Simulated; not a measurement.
# GaAs: lattice thermal conductivity, full xx against temperature, fitted and tested on a withheld row

System: GaAs, 1 Ga and 1 As in the cell, space group F-43m. Cell as run: a = 3.962, b = 3.962, c = 3.962 Å, angles 60.0, 60.0, 60.0°, 2 atoms. From the study “GaAs (F-43m): lattice thermal conductivity”.

Method: DFT LDA, scalar-relativistic, plane waves, PAW; PAW set soft_1. Settings shared by all rows: cutoff 420 eV, 12×12×12 k-mesh, fixed occupations, search for lower states off, third order supercell 3×3×3, pair cutoff 4.796 Å, distances inside cutoff 3, atoms in the supercell 54, q-mesh of the transport sums 19×19×19, isotopes natural, dipole term asked on, 6×6×6 q-mesh, PAW set soft 1. The program's warnings: phonon interpolation lacks quadrupole term, rigid motions undeclared and third order batch solves more supercells. A measured thermal conductivity near room temperature is 45 W/m/K (arXiv:1611.05714); the calculated 44.5 W/m/K differs by -1 %. Part of this agreement may be a cancellation, since four-phonon scattering and the shift of frequencies with temperature are both left out. The conductivities include the coherence part between close branches; the shares for grains, isotopes, branches and paths are of the relaxation-time populations alone. Cubic couplings among atoms farther apart than the pair cutoff are dropped, and neither the cutoff nor the q-mesh was shown to be converged here.

Computed values, one withheld:

```csv
temperature (K),"lattice thermal conductivity, full xx (W/m/K)"
100,178.0
150,98.9
200,69.6
300,44.5
400,33.0
500,?
600,21.9
800,16.4
```

Q: What lattice thermal conductivity, full xx should the row at temperature = 500 K hold? Fit a suitable law to the other rows.

**Law.** When phonons scatter mainly on other phonons, their number grows with T and κ falls roughly as 1/T at high temperature, a straight line of ln κ against ln T. Only rows from 300 K up are used. In symbols, ln κ = c0 + c1 ln T, with lattice thermal conductivity, full xx in W/m/K.

**Fit.** Least squares on 4 rows: the means are 6.1942 for ln T and 3.29395 for ln κ; the sums about the means are Sxx = 0.563159 and Sxy = -0.572624. So c1 = Sxy/Sxx = -1.0168 and c0 = 3.29395 − c1 × 6.1942 = 9.5923.

```
temperature (K)    ln T    ln κ  computed    fit  computed − fit
            300  5.7038  3.7955      44.5  44.37            0.13
            400  5.9915  3.4965      33.0  33.12           -0.12
            600  6.3969  3.0865      21.9  21.93           -0.03
            800  6.6846  2.7973      16.4  16.37            0.03
```

The exponent is c1 = -1.02, against −1 for the simple law.

**Prediction.** At temperature = 500 K, ln T = 6.2146, the fit gives ln κ = 3.2733, so the law predicts 26.40 W/m/K. The computed value is 26.3 W/m/K, 0.10 below the prediction (0.4 % of it). The row lies between fitted rows, so this is an interpolation.

Measured cost: 18 min on 1 × NVIDIA GB200 (shared by up to 2 runs) with 18 threads of Arm Neoverse V2, shared host (finite-displacement phonons and thermal conductivity, LDA, GaAs, 2 atoms in the unit cell, k-mesh 12×12×12, cutoff 420 eV, q-mesh 6×6×6, third-order supercell 3×3×3, dense mesh 19×19×19).

[Logs are printed without paths, hosts, clocks, repeated set-up lines and the standing remarks that a program may print on its own settings, such as how far it seeks lower states.]

[Hosts, paths, dates, database ids (printed as entryN), source tags and the programs' standing remarks are cut or masked in the printed files.]

[A step with changed settings may run another functional than the one named; its input shows which.]
